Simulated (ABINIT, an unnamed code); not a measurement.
# A GW chain in ABINIT: LiF (Griceite), part 2 of 2

Wanted: ground state, empty states, screening and self-energy for LiF (Griceite).

ABINIT 10.8.3.22 (patched build); LDA and many-body steps on it, plane waves. Known limits of the many-body steps: not at the basis limit.

So far. Step 2 (Ground state): The gap is direct, at Γ. Step 3 (Bands along the symmetry lines): The gap is 8.863 eV, −0.001 eV from the run before at this level.

## 4. Empty states on the mesh, 6×6×6 mesh, 57 bands

Level of this step: DFT, LDA, plane waves, norm-conserving pseudopotentials (ABINIT).

The sums over transitions need many empty states on a uniform mesh; this step solves for them.

run.abi reads:

```
acell 3*1.0 Angstrom
rprim 
  0.000000000000 2.014000000000 2.014000000000
  2.014000000000 0.000000000000 2.014000000000
  2.014000000000 2.014000000000 -0.000000000000
ntypat 2
znucl 3 9
natom 2
typat 1 2
xred 
  0.000000000000 0.000000000000 0.000000000000
  0.500000000000 0.500000000000 0.500000000000
pp_dirpath "pseudos"
pseudos "Li.upf, F.upf"
ecut 36
ngkpt 6 6 6
nshiftk 1
shiftk 0 0 0
kptopt 1
chksymbreak 0
iscf -2
irdden 1
istwfk *1
nband 57
nbdbuf 4
tolwfr 1e-09
nstep 60
prtvol 0
indata_prefix "in"
outdata_prefix "out"
tmpdata_prefix "tmp"
```

Run with:

```bash
$ abinit run.abi > log
```

Numbers of over 12 decimals in the logs are rounded to 6 here.

The log of the run:

```text
.Version 10.8.3.22 of ABINIT. v10.8.2 released Aug 2026.

 Symmetries : space group Fm -3 m (#225); Bravais cF (face-center cubic)
[... echo of the input left out ...]
== DATASET  1 ==================================================================
-   mpi_nproc: 1, omp_nthreads: -1 (-1 if OMP is not activated)

--- !DatasetInfo
iteration_state: {dtset: 1, }
dimensions: {natom: 2, nkpt: 16, mband: 57, nsppol: 1, nspinor: 1, nspden: 1, mpw: 1158, }
cutoff_energies: {ecut:  36.0, pawecutdg:  -1.0, }
electrons: {nelect:   1.00000000E+01, charge:   0.00000000E+00, occopt:   1.00000000E+00, tsmear:   1.00000000E-02, }

 Real(R)+Recip(G) space primitive vectors, cartesian coordinates (Bohr,Bohr^-1):
 R(1)=  0.0000000  3.8059084  3.8059084  G(1)= -0.1313747  0.1313747  0.1313747
 R(2)=  3.8059084  0.0000000  3.8059084  G(2)=  0.1313747 -0.1313747  0.1313747
 R(3)=  3.8059084  3.8059084  0.0000000  G(3)=  0.1313747  0.1313747 -0.1313747
 Unit cell volume ucvol=  1.1025670E+02 bohr^3
 Angles (23,13,12)=  6.00000000E+01  6.00000000E+01  6.00000000E+01 degrees

 getcut: wavevector=  0.0000  0.0000  0.0000  ngfft=  30  30  30
         ecut(hartree)=     36.000   => boxcut(ratio)=   2.06592

--- Pseudopotential description ------------------------------------------------
- Li Generated using ONCVPSP code by D. R. Hamann
-  3.00000   3.00000  180309                  znucl, zion, pspdat
12 -1012 1 -1 1944                            pspcod,pspxc,lmax,lloc,mmax
     nproj     2     2     0
  pspatm : epsatm=    2.61415252
         --- l  ekb(1:nproj) -->
             0   -4.854561   -1.448487
             1   -2.179236   -0.444438
 pspatm: atomic psp has been read  and splines computed

- F Generated using ONCVPSP code by D. R. Hamann
-  9.00000   7.00000  201202                  znucl, zion, pspdat
12 -1012 2 -1 824                             pspcod,pspxc,lmax,lloc,mmax
     nproj     2     2     1
  pspatm : epsatm=    4.94580260
         --- l  ekb(1:nproj) -->
             0    6.487052    1.061847
[...]
2   -2.364936
 pspatm: atomic psp has been read  and splines computed

--------------------------------------------------------------------------------

================================================================================
 prteigrs : about to open file out_EIG
 Non-SCF case, kpt    1 (  0.00000  0.00000  0.00000), residuals and eigenvalues=
  7.73E-10  8.71E-11  1.53E-10  1.31E-10  5.75E-10  7.59E-10  6.60E-11  4.49E-10
  6.48E-10  5.11E-11  1.21E-10  1.39E-10  5.43E-11  2.38E-10  9.53E-10  7.74E-11
  4.78E-11  7.36E-11  3.55E-10  4.08E-11  6.98E-11  4.16E-10  6.44E-11  4.52E-11
[...]
5.27E-05
 -1.5084E+00 -7.6724E-01 -5.0181E-02 -5.0181E-02 -5.0181E-02  2.7557E-01
  8.1338E-01  8.1338E-01  8.1338E-01  8.3141E-01  8.3141E-01  8.3141E-01
  9.3882E-01  1.0968E+00  1.0968E+00  1.5889E+00  1.5889E+00  1.5889E+00
[...]
3.5314E+00  3.5314E+00  3.5314E+00  3.5531E+00  3.5947E+00  3.5947E+00
  3.5947E+00  3.6228E+00  3.6228E+00  3.6228E+00  3.6410E+00  3.6410E+00
[...]
prteigrs : prtvol=0 or 1, do not print more k-points.

--- !ResultsGS
iteration_state: {dtset: 1, }
comment   : Summary of ground state results
lattice_vectors:
- [  0.0000000,   3.8059084,   3.8059084, ]
- [  3.8059084,   0.0000000,   3.8059084, ]
- [  3.8059084,   3.8059084,  -0.0000000, ]
lattice_lengths: [   5.38237,    5.38237,    5.38237, ]
lattice_angles: [ 60.000,  60.000,  60.000, ] # degrees, (23, 13, 12)
lattice_volume:   1.1025670E+02
convergence: {deltae:  0.000E+00, res2:  0.000E+00, residm:  9.946E-10, diffor:  0.000E+00, }
etotal    :  -3.18299821E+01
entropy   :   0.00000000E+00
fermie    :  -5.01817454E-02
cartesian_stress_tensor: null
pressure_GPa: null
xred      :
- [  0.0000E+00,   0.0000E+00,   0.0000E+00, Li]
- [  5.0000E-01,   5.0000E-01,   5.0000E-01,  F]
cartesian_forces: null
force_length_stats: {min: null, max: null, mean: null, }

 Integrated electronic density in atomic spheres:
 ------------------------------------------------
 Atom  Sphere_radius  Integrated_density
[...]
================================================================================

 ----iterations are completed or convergence reached----

 Mean square residual over all n,k,spin=   32.217E-11; max=  99.461E-11
 reduced coordinates (array xred) for    2 atoms
       0.000000000000      0.000000000000      0.000000000000
       0.500000000000      0.500000000000      0.500000000000

 cartesian coordinates (angstrom) at end:
    1      0.000000     0.000000     0.000000
    2      2.014000     2.014000     2.014000
 length scales=  1.889726125908  1.889726125908  1.889726125908 bohr
              =  1.000000000000  1.000000000000  1.000000000000 angstroms
 prteigrs : about to open file out_EIG
 Eigenvalues (hartree) for nkpt=  16  k points:
 kpt#   1, nband= 57, wtk=  0.00463, kpt=  0.0000  0.0000  0.0000 (reduced coord)
[...]
3.49456    3.49456    3.53143    3.53143    3.53143    3.55308    3.59466    3.59466
   3.59466    3.62276    3.62276    3.62276    3.64098    3.64098    3.66344    3.75258
   3.75272
 prteigrs : prtvol=0 or 1, do not print more k-points.

== END DATASET(S) ==============================================================
================================================================================

 -outvars: echo values of variables after computation  --------
            nband          57
             nkpt          16
          spgroup         225
 [... the other variables as echoed above ...]

 Calculation completed.
```

Hardware: 1 MPI rank of Arm Neoverse V1, shared host.

This step gave:

| Property | Result |
| --- | --- |
| gap | 8.864 eV |
| k of the valence top | 0, 0, 0 |
| k of the conduction bottom | 0, 0, 0 |
| least direct gap | 8.864 eV |
| k points computed | 16 |
| lowest point of the top converged band, above the valence top | 100.4416 eV |

On this mesh the gap is 8.864 eV.

## 5. Screening, 6×6×6 mesh, 53 bands, screening to 217.7 eV

The RPA dielectric matrix is built and inverted for each q.

This step: RPA screening on LDA, plane waves, norm-conserving pseudopotentials.

run.abi: that of step 4 with these lines changed.

```diff
@@ -20,10 +20,11 @@
 chksymbreak 0
-iscf -2
-irdden 1
 istwfk *1
-nband 57
-nbdbuf 4
-tolwfr 1e-09
-nstep 60
-prtvol 0
+occopt 1
+irdwfk 1
+optdriver 3
+nband 53
+ecuteps 8
+inclvkb 2
+awtr 1
+symchi 1
 indata_prefix "in"
```

Run with:

```bash
$ abinit run.abi > log
```

The log of the run:

```text
.Version 10.8.3.22 of ABINIT. v10.8.2 released Aug 2026.

 Symmetries : space group Fm -3 m (#225); Bravais cF (face-center cubic)
[... echo of the input left out ...]
== DATASET  1 ==================================================================
-   mpi_nproc: 1, omp_nthreads: -1 (-1 if OMP is not activated)

--- !DatasetInfo
iteration_state: {dtset: 1, }
dimensions: {natom: 2, nkpt: 16, mband: 53, nsppol: 1, nspinor: 1, nspden: 1, mpw: 1158, }
cutoff_energies: {ecut:  36.0, pawecutdg:  -1.0, }
electrons: {nelect:   1.00000000E+01, charge:   0.00000000E+00, occopt:   1.00000000E+00, tsmear:   1.00000000E-02, }

 SCREENING: Calculation of the susceptibility and dielectric matrices

 Based on a program developped by R.W. Godby, V. Olevano, G. Onida, and L. Reining.
 Incorporated in ABINIT by V. Olevano, G.-M. Rignanese, and M. Torrent.
.Using double precision arithmetic ; gwpc =  8

[... cell and pseudopotentials left out ...]
--------------------------------------------------------------------------------

 ==== K-mesh for the wavefunctions ====
 Number of points in the irreducible wedge :    16
[... list of points left out ...]
 Together with 48 symmetry operations and time-reversal symmetry
 yields   216 points in the full Brillouin Zone.

 ==== Q-mesh for the screening function ====
 Number of points in the irreducible wedge :    16
[... list of points left out ...]
 Together with 48 symmetry operations and time-reversal symmetry
 yields   216 points in the full Brillouin Zone.

 setmesh: FFT mesh size selected  =    24x   24x   24
          total number of points  =        13824

 vcoul_init : cutoff-mode = AUXILIARY_FUNCTION
 q-points for optical limit:   1
     1)      0.000010    0.000020    0.000030

- screening: taking advantage of time-reversal symmetry
- Maximum band index for partially occupied states nbvw = 5
- Remaining bands to be divided among processors   nbcw = 48
- Number of bands treated by each node ~48

 Number of electrons calculated from density =   10.0000; Expected =   10.0000
 average of density, n =  0.090697
 r_s =    1.3807
 omega_plasma =   29.0505 [eV]

 calculating chi0 at frequencies [eV] :
  1    0.000000E+00    0.000000E+00
  2    0.000000E+00    2.905047E+01

--------------------------------------------------------------------------------
  q-point number  1        q = ( 0.000000, 0.000000, 0.000000) [r.l.u.]
--------------------------------------------------------------------------------
[... chi0 elements left out ...]
 For q-point:  0.000010 0.000020 0.000030
  dielectric constant =   2.0235
  dielectric constant without local fields =   2.1346

  Average fulfillment of the sum rule on Im[epsilon] for q-point    1 :     64.23  [%]
[... wings left out ...]
  q-point number  2        q = ( 0.166667, 0.000000, 0.000000) [r.l.u.]
--------------------------------------------------------------------------------
[... chi0 elements left out ...]
  Average fulfillment of the sum rule on Im[epsilon] for q-point    2 :     83.30  [%]

 [... 14 further q-points ...]
```

This step gave:

| Quantity | Value |
| --- | --- |
| ε∞ with local fields, on this mesh, along the program's q direction | 2.023 |
| the same without local fields | 2.135 |
| plasma frequency | 29.05 eV |
| plane waves in the screening matrix | 113 |

Local fields lower ε∞ by 5 %.

## 6. Self-energy, 6×6×6 mesh, 53 bands, screening to 217.7 eV

The self-energy is evaluated for the states that the input lists, and the levels follow from it, in one-shot runs by the linearised quasiparticle equation.

This step: G0W0 on LDA, plane waves, norm-conserving pseudopotentials.

run.abi: that of step 5 with these lines changed.

```diff
@@ -23,8 +23,15 @@
 irdwfk 1
-optdriver 3
+optdriver 4
 nband 53
+gwcalctyp 0
+ecutsigx 36
+symsigma 1
+nkptgw 1
+kptgw 
+  0.0000000000 0.0000000000 0.0000000000
+bdgw 
+  3 9
 ecuteps 8
-inclvkb 2
-awtr 1
-symchi 1
+irdscr 1
+ppmodel 1
 indata_prefix "in"
```

Run with:

```bash
$ abinit run.abi > log
```

The log of the run:

```text
.Version 10.8.3.22 of ABINIT. v10.8.2 released Aug 2026.

 Symmetries : space group Fm -3 m (#225); Bravais cF (face-center cubic)
[... echo of the input left out ...]
== DATASET  1 ==================================================================
-   mpi_nproc: 1, omp_nthreads: -1 (-1 if OMP is not activated)

--- !DatasetInfo
iteration_state: {dtset: 1, }
dimensions: {natom: 2, nkpt: 16, mband: 53, nsppol: 1, nspinor: 1, nspden: 1, mpw: 1158, }
cutoff_energies: {ecut:  36.0, pawecutdg:  -1.0, }
electrons: {nelect:   1.00000000E+01, charge:   0.00000000E+00, occopt:   1.00000000E+00, tsmear:   1.00000000E-02, }

 SIGMA: Calculation of the GW corrections

 Based on a program developped by R.W. Godby, V. Olevano, G. Onida, and L. Reining.
 Incorporated in ABINIT by V. Olevano, G.-M. Rignanese, and M. Torrent.
.Using double precision arithmetic ; gwpc =  8

[... cell and pseudopotentials left out ...]
--------------------------------------------------------------------------------

 ==== K-mesh for the wavefunctions ====
 Number of points in the irreducible wedge :    16
[... list of points left out ...]
 Together with 48 symmetry operations and time-reversal symmetry
 yields   216 points in the full Brillouin Zone.

 ==== Q-mesh for screening function ====
 Number of points in the irreducible wedge :    16
[... list of points left out ...]
 Together with 48 symmetry operations and time-reversal symmetry
 yields   216 points in the full Brillouin Zone.

 vcoul_init : cutoff-mode = AUXILIARY_FUNCTION
 q-points for optical limit:   1
     1)      0.000010    0.000020    0.000030
 setmesh: FFT mesh size selected  =    30x   30x   30
          total number of points  =        27000

 Number of electrons calculated from density =   10.0000; Expected =   10.0000
 average of density, n =  0.090697
 r_s =    1.3807
 omega_plasma =   29.0505 [eV]

 === KS Band Gaps ===
  >>>> For spin  1
   Minimum direct gap =   8.8641 [eV], located at k-point      :   0.0000  0.0000  0.0000
   Fundamental gap    =   8.8641 [eV], Top of valence bands at :   0.0000  0.0000  0.0000
                                       Bottom of conduction at :   0.0000  0.0000  0.0000
 SIGMA fundamental parameters:
 PLASMON POLE MODEL  1
 number of plane-waves for SigmaX                 1139
 number of plane-waves for SigmaC and W            113
 number of plane-waves for wavefunctions          1139
 number of bands                                    53
 number of independent spin polarizations            1
 number of spinorial components                      1
 number of k-points in IBZ                          16
 number of q-points in IBZ                          16
 number of symmetry operations                      48
 number of k-points in BZ                          216
 number of q-points in BZ                          216
 number of frequencies for dSigma/dE                 9
 frequency step for dSigma/dE [eV]                0.25
 number of omega for Sigma on real axis              0
 max omega for Sigma on real axis  [eV]           0.00
 zcut for avoiding poles [eV]                     0.10

 EPSILON^-1 parameters (SCR file):
 dimension of the eps^-1 matrix on file            113
 dimension of the eps^-1 matrix used               113
 number of plane-waves for wavefunctions          1139
 number of bands                                    53
 number of q-points in IBZ                          16
 number of frequencies                               2
 number of real frequencies                          1
 number of imag frequencies                          1

 matrix elements of self-energy operator (all in [eV])

 Perturbative Calculation

--- !SelfEnergy_ee
iteration_state: {dtset: 1, }
kpoint     : [   0.000,    0.000,    0.000, ]
spin       : 1
KS_gap     :    8.864
QP_gap     :   13.584
Delta_QP_KS:    4.720
data: !SigmaeeData |
     Band     E0 <VxcDFT>   SigX SigC(E0)      Z dSigC/dE  Sig(E)    E-E0       E
        3  -1.366 -22.703 -30.606   4.716   0.825  -0.213 -25.331  -2.628  -3.994
        4  -1.366 -22.703 -30.606   4.716   0.825  -0.213 -25.331  -2.628  -3.994
        5  -1.366 -22.703 -30.606   4.716   0.825  -0.213 -25.331  -2.628  -3.994
        6   7.499 -12.219  -6.791  -3.071   0.888  -0.126 -10.127   2.092   9.590
        7  22.133 -10.804  -3.125  -4.114   0.874  -0.145  -7.690   3.114  25.247
        8  22.133 -10.804  -3.125  -4.114   0.874  -0.145  -7.690   3.114  25.247
        9  22.133 -10.804  -3.125  -4.114   0.874  -0.145  -7.690   3.114  25.247

== END DATASET(S) ==============================================================
================================================================================

 -outvars: echo values of variables after computation  --------
           etotal      0.0000000000E+00
            nband          53
             nkpt          16
          spgroup         225
 [... the other variables as echoed above ...]

 Calculation completed.
```

Numbers from this step:

- G0W0 gap on the points computed: 13.58 eV
- starting gap on the mesh: 8.864 eV
- k of the valence top: 0, 0, 0
- k of the conduction bottom: 0, 0, 0
- Z at the valence top: 0.825
- Z at the conduction bottom: 0.888
- least direct G0W0 gap on the computed points: 13.58 eV

The gap on the mesh goes from 8.86 eV to 13.58 eV, a correction of +4.72 eV.

Limits: finite bands, cutoff and mesh. v1 is the top filled band, c1 the lowest empty one. The levels before and after the correction (eV, zero at the valence-band top of each column):

```tsv
	conduction bottom	valence top
Kohn-Sham	8.86	0.00
G0W0	13.58	0.00
```

```tsv
	level	energy (eV)
Kohn-Sham	Γ v3-v1	0.000
Kohn-Sham	Γ c1	8.864
Kohn-Sham	Γ c2-c4	23.499
G0W0	Γ v3-v1	0.000
G0W0	Γ c1	13.584
G0W0	Γ c2-c4	29.241
```

## 8. Outcome

```json
{
  "LDA gap": "8.86 eV, indirect (only 1 meV under the direct gap)",
  "G0W0 gap on the mesh": "13.58 eV",
  "GW settings": "6×6×6 mesh, 53 bands, screening to 217.7 eV, Godby-Needs plasmon pole",
  "known limits": "not at the basis limit"
}
```

G0W0 moves the gap on the mesh from 8.86 eV to 13.58 eV (+4.72 eV), with Z of 0.82 and 0.89 at the edges. Local fields lower the RPA ε∞ on this mesh from 2.13 to 2.02. Only 1 of the mesh's irreducible points was corrected, so a valley elsewhere could overtake. The dearest step here is «screening». Bands and cutoff are finite, so the gap is not at the basis limit. The miss can reach some tenths of an eV and take either sign; the mesh is an error of its own. In the G0W0 run levels were corrected at 1 k point alone, so a gap called «on the mesh» is the least over those, and an edge elsewhere would be missed.

[Paths, hosts, dates, memory and timing lines, banners, echoed tables and standing remarks are left out of the program output.]

[Logs are printed without paths, hosts, clocks, repeated set-up lines and the standing remarks that a program may print on its own settings, such as how far it seeks lower states.]

[Runs of the session that timed out or met a known fault of the program may be left out.]

[Hosts, paths, dates, database ids (printed as entryN), source tags and the programs' standing remarks are cut or masked in the printed files.]

[G0W0 gaps are taken among the corrected bands and points alone; a level outside them can change the order at an edge.]

[Where the unnamed code stands beside ABINIT at settings called matched, ABINIT's density can come from a denser mesh and the files from another edition; pairs whose starting gaps differed by over 0.03 eV were left out, so agreement reads better than it is.]
